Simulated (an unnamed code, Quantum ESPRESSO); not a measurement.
# ScAs (Fm-3m): functionals and potentials for phonons, part 3 of 3

Aim: how far do the phonons of ScAs (Fm-3m) hang on the functional and the potentials?

Quantum ESPRESSO 7.5; DFT LDA, scalar-relativistic, plane waves, JTH PAW pseudopotentials.

So far, highest optical zone-centre mode (no LO-TO term) (cm⁻¹): step 6 (zone-centre analysis, LDA JTH, Quantum ESPRESSO) 257; step 10 (LDA PseudoDojo norm-conserving, cutoff 80 Ry) 257.

## (12) The same in the unnamed code

The same cell goes through another code, with its own cutoff. The potentials differ. Its k mesh is centred on Γ.

This step: DFT LDA, scalar-relativistic, plane waves, PseudoDojo norm-conserving pseudopotentials (unnamed code).

The input, input.yaml:

```yaml
crystal:
  lattice:
    - [-2.677784454, 0.0, 2.677784454]
    - [0.0, 2.677784454, 2.677784454]
    - [-2.677784454, 2.677784454, 0.0]
  atoms:
    - { symbol: Sc, position: [0.0, 0.0, 0.0] }
    - { symbol: As, position: [0.5, 0.5, 0.5] }
kpoints:
  mp_grid: { grid: [12, 12, 12] }
hamiltonian:
  xc: lda
  pseudopotentials: { kind: nc, accuracy: standard }
scf:
  occupations: { method: cold, width: 0.27211 }
output:
  eigenvalues: true
phonons:
  method: dfpt
```

Command:

```sh
$ dft run input.yaml --threads 8 --pin off --max-ram 16384MiB --backend cpu --events-out ev --progress --plain --runs-dir out
```

The program printed:

```text
Engine: dft, aarch64-unknown-linux-gnu
Pseudopotentials: kind: nc
Pseudopotential: Sc, nc, valence charge 11, recommended cutoff 1061.244064 eV (normal), Sc.nc.paw (PseudoDojo's, or run here from an input of PseudoDojo's; its table is named by hamiltonian.pseudopotentials.accuracy)
Pseudopotential: As, nc, valence charge 15, recommended cutoff 1088.45545 eV (normal), As.nc.paw (PseudoDojo's, or run here from an input of PseudoDojo's; its table is named by hamiltonian.pseudopotentials.accuracy)
Functional definition: SPW92
  exchange = slater_x
  correlation = pw_c
Crystal: 2 atoms, lattice volume = 38.402 Å³
Basis set: ecut = 1088.45545 eV, 3119 PW (Γ), exchange–correlation on 90×90×90 points (8 copies of the dense FFT grid, shifted against one another)
Bands: 17, of which v1, the nominal top of the filled ones, is band 13 counted from 1 (12 counted from 0)
Symmetry: 48 space group operations
k-points: 163 of 1728 (irreducible under 8 space group operations, time reversal used)
Non-local potential: Sc, projectors of the file, l = 0: 2, l = 1: 2, l = 2: 2
Non-local potential: As, projectors of the file, l = 0: 2, l = 1: 2, l = 2: 2
Initial density: superposition of atomic densities (chi_scale 0.1, normalization cell, long waves kept (reshape's long-wave potential 0.00 eV rms))
Initial wavefunctions: pseudopotential atomic-orbital guess
Functional: x = slater, c = lda
SCF iter   1: F=—  HF=-4202.980806 eV  |F-HF|=—  |Δ(HF+E_count)|=         —  Δρ=5.18e-2  dr2=9.32e-1  ethr=3.10e-3  ⟨swp⟩=4.7  Hψ=27227  notcnv=0
automatic band count: the SCF goes on with 21 bands, as 17 were too few: they end inside the smearing window of the response
preconditioner: auto → Kerker (q_TF=auto, 2.557 Å⁻¹)  [metal: Δε(μ)=0.082 eV  Ē_g=9.224 eV  σ=0.272 eV  W_gap=0.21  n_scr=14 (ndim 8)  ℏωp=16.9 eV  f_vac=0.000  D(μ)=0.36/eV (n_scr^D=0)]
SCF iter   2: F=—  HF=-4202.725896 eV  |F-HF|=—  |Δ(HF+E_count)|=   2.55e-1  S|Δr|=    0.00e0  Δρ=2.32e-2  dr2=1.36e-1  ethr=3.10e-3  ⟨swp⟩=1.7  Hψ=4883  notcnv=0  defer=163
SCF iter   3: F=—  HF=-4202.682978 eV  |F-HF|=—  |Δ(HF+E_count)|=   4.29e-2  S|Δr|=    0.00e0  Δρ=7.13e-3  dr2=1.07e-2  ethr=5.24e-4  ⟨swp⟩=2.1  Hψ=4259  notcnv=0  defer=163
SCF iter   4: F=—  HF=-4202.681930 eV  |F-HF|=—  |Δ(HF+E_count)|=   1.05e-3  S|Δr|=    0.00e0  Δρ=1.54e-3  dr2=9.76e-4  ethr=4.13e-5  ⟨swp⟩=1.1  Hψ=3022  notcnv=0  defer=163
SCF iter   5: F=—  HF=-4202.681889 eV  |F-HF|=—  |Δ(HF+E_count)|=   4.07e-5  S|Δr|=    0.00e0  Δρ=3.15e-4  dr2=4.14e-5  ethr=3.75e-6  ⟨swp⟩=1.7  Hψ=3609  notcnv=0  defer=163
SCF iter   6: F=—  HF=-4202.681886 eV  |F-HF|=—  |Δ(HF+E_count)|=   3.21e-6  S|Δr|=    0.00e0  Δρ=7.40e-5  dr2=1.87e-6  ethr=1.59e-7  ⟨swp⟩=2.0  Hψ=4359  notcnv=0  defer=163
SCF iter   7: F=—  HF=-4202.681983 eV  |F-HF|=—  |Δ(HF+E_count)|=   9.69e-5  S|Δr|=    0.00e0  Δρ=3.08e-5  dr2=8.78e-8  ethr=7.18e-9  ⟨swp⟩=2.4  Hψ=5208  notcnv=0  defer=279
SCF iter   8: F=—  HF=-4202.681983 eV  |F-HF|=—  |Δ(HF+E_count)|=   3.39e-8  S|Δr|=    0.00e0  Δρ=5.83e-6  dr2=3.14e-9  ethr=3.38e-10  ⟨swp⟩=2.1  Hψ=4864  notcnv=0  defer=282
SCF iter   9: F=—  HF=-4202.681983 eV  |F-HF|=—  |Δ(HF+E_count)|=  8.09e-10  S|Δr|=    0.00e0  Δρ=7.53e-7  dr2=5.53e-11  ethr=1.21e-11  ⟨swp⟩=2.1  Hψ=4819  notcnv=0  defer=284
SCF iter  10: F=-4202.681983 eV  HF=-4202.681983 eV  |F-HF|=9.09e-13  |Δ(HF+E_count)|=  2.36e-11  S|Δr|=    0.00e0  Δρ=4.42e-8  dr2=4.07e-13  ethr=1.00e-12  ⟨swp⟩=12.7  Hψ=18956  notcnv=0
SCF 1 converged in 10 iterations: F = -4202.681983 eV  dr2 = 4.07e-13
DFPT response loops at Γ: preconditioner auto → Kerker (q_TF=auto, 2.557 Å⁻¹) (partly filled bands, converged f_vac=0.000); β = 1.00, the filter's whole step (`scf.mixing.beta` (0.50) is not read by the response loops under this deck's `scf.mixing.preconditioner`; to damp them name `kerker` or `kerker_dos`, under which they read `scf.mixing.beta`, and type it under 1.00, their step now; both keys bind the ground state too); Broyden in place of MSR1
SCF converged after 10 iterations
Stability not checked: this state was not tested for a lower state beside it, because cold or Methfessel-Paxton smearing, or corrected tetrahedra, fill the levels in a way that the test cannot read (fill_not_monotonic; see scf.lower_state_search)
Free energy (F): -4202.681983 eV
Harris-Foulkes:  -4202.681983 eV  (|F-HF|=9.09e-13)
Internal energy: -4202.682809 eV  (E = F + TS)
E sigma→0 (E₀):  -4202.682258 eV
Entropy (-TS):   0.000826 eV (0.413 meV/atom)
Fermi energy:    11.730240 eV
Step filling:    the computed levels leave a gap of 0.0496 eV = 0.2 smearing widths at the electron count; against every level under it full and every level over it empty, smearing changes F+E_penalty+E_count by +0.435 meV and its σ→0 estimate by +0.159 meV
--- Per-component energies (eV) ---
  E_band       = -341.605145
  E_kinetic    = 2552.890327
  E_local      = -3009.238242  (includes V_loc(G=0)·N_el)
  E_nonlocal   = -1322.353468
  E_hartree    = 1048.937291
  E_xc         = -856.825257
  E_vxc        = -660.778354  (∫ρ·V_xc dr)
  E_ewald      = -2616.093459
  E_smearing   = 0.000826  (= −TS)
  E_closure    = 0.000000  (closes the sum)
  Σ components = -4202.681983   (vs F -4202.681983, Δ=0.00e0)
--- Band table (eV; the first three rows and the last of 163) ---
  k-point 0: bands = [... 9 lower, -0.1391, 12.7398, 12.7398, 12.7398, 12.8484, 12.8484, 12.8484, 13.2857, ... 4 higher]
  k-point 1: bands = [... 9 lower, -0.0482, 11.7431, 12.0414, 12.0414, 12.9089, 12.9089, 13.3317, 14.1033, ... 4 higher]
  k-point 2: bands = [... 9 lower, 0.2146, 10.4103, 11.2472, 11.2472, 13.1390, 13.1390, 13.5661, 15.1830, ... 4 higher]
  k-point 162: bands = [... 9 lower, 1.4972, 8.0017, 10.8919, 10.8919, 11.0805, 14.0105, 14.8594, 14.8594, ... 4 higher]
--- Phonons (Γ-DFPT): 2 representative perturbations + reference, on 163 of 1728 k-points (Σ response iterations 7) ---
  k mesh reduced under 8 symmetry operations, with k and −k counted as one. Each operation leaves every solved perturbation unchanged. A smaller set is not used because it would not reduce the number of displacements times k-points to solve
  ASR residual: 6.528e-6 → 0.000e0 eV/Å²; symmetrization residual: 1.297e-6 eV/Å²
  ASR residual per site (eV/Å²): 4.89e-6 6.53e-6
  Γ frequencies (cm⁻¹): 0.00 0.00 0.00 255.84 255.84 255.84
  non-analytic LO–TO correction: not included (Born effective charges unavailable; polar crystals: no LO–TO splitting at Γ)
```

The job ended after 13 s (8 threads of Arm Neoverse V2, shared host; peak memory 1.3 GiB; 99 s of CPU time).

Numbers from this step:

* volume per atom: 19.20 Å³
* sum-rule residual before enforcement: 6.53e-6 eV/Å²
* highest optical zone-centre mode (no LO-TO term): 255.8 cm⁻¹
* lowest optical zone-centre mode: 255.8 cm⁻¹

## (13) Side by side: QE JTH and the unnamed code, PseudoDojo

Worked out from the results:

```yaml
root_mean_square_difference: 1 cm⁻¹
largest_difference: 1 cm⁻¹
```

Frequencies side by side, by row:

```
q (reciprocal lattice)  mode  QE JTH (cm⁻¹)  unnamed, PseudoDojo (cm⁻¹)
                 0 0 0     1              0                          0
                 0 0 0     2              0                          0
                 0 0 0     3              0                          0
                 0 0 0     4          256.8                      255.8
                 0 0 0     5          256.8                      255.8
                 0 0 0     6          256.8                      255.8
```

At the zone centre the largest difference (acoustic modes at Γ apart) is 0.4 % of the highest mode.

## (14) Results

```
space group after relaxation                                                        : Fm-3m
volume per atom                                                                     : 19.2 Å³
highest optical zone-centre mode (no LO-TO term)                                    : 256.8 cm⁻¹
imaginary optical modes at the zone centre, first level (no q mesh in this session) : none
highest listed optical mode, LDA with JTH PAW                                       : 256.8 cm⁻¹
highest listed optical mode, LDA with PseudoDojo NC                                 : 257.3 cm⁻¹
largest difference from the unnamed code, PseudoDojo                                          : 1 cm⁻¹
```

Counted from their means, the levels span 0.3 % in volume and 0.2 % in the highest listed mode, with one functional throughout. Left out of this account: optB88-vdW with GBRV ultrasoft, since it is gradient-corrected and no frozen-mode check or second program bears its response out; rVV10 with JTH PAW, since it is gradient-corrected and no frozen-mode check or second program bears its response out; vdW-DF-cx with JTH PAW, since it is gradient-corrected and no frozen-mode check or second program bears its response out. What is said of the levels holds for those shown. At the LDA level the optical modes of ScAs (Fm-3m) at the zone centre lie at 257 cm⁻¹. QE JTH and the unnamed code, PseudoDojo differ by 1.0 cm⁻¹ in the root mean square and by 1.0 cm⁻¹ at most, 0.4 % of the highest mode compared (acoustic modes at Γ left out); the two use different potentials, and the cell was not relaxed for the second set. These are harmonic frequencies at zero temperature: anharmonic shifts and linewidths and thermal expansion are left out. In a metal the frequencies hang on the k mesh and the smearing, most of all near Kohn anomalies.

[Host names and launcher messages were left out of these logs when they were recorded.]

[Logs are printed without paths, hosts, clocks, repeated set-up lines and the standing remarks that a program may print on its own settings, such as how far it seeks lower states.]

[Hosts, paths, dates, database ids (printed as entryN), source tags and the programs' standing remarks are cut or masked in the printed files.]
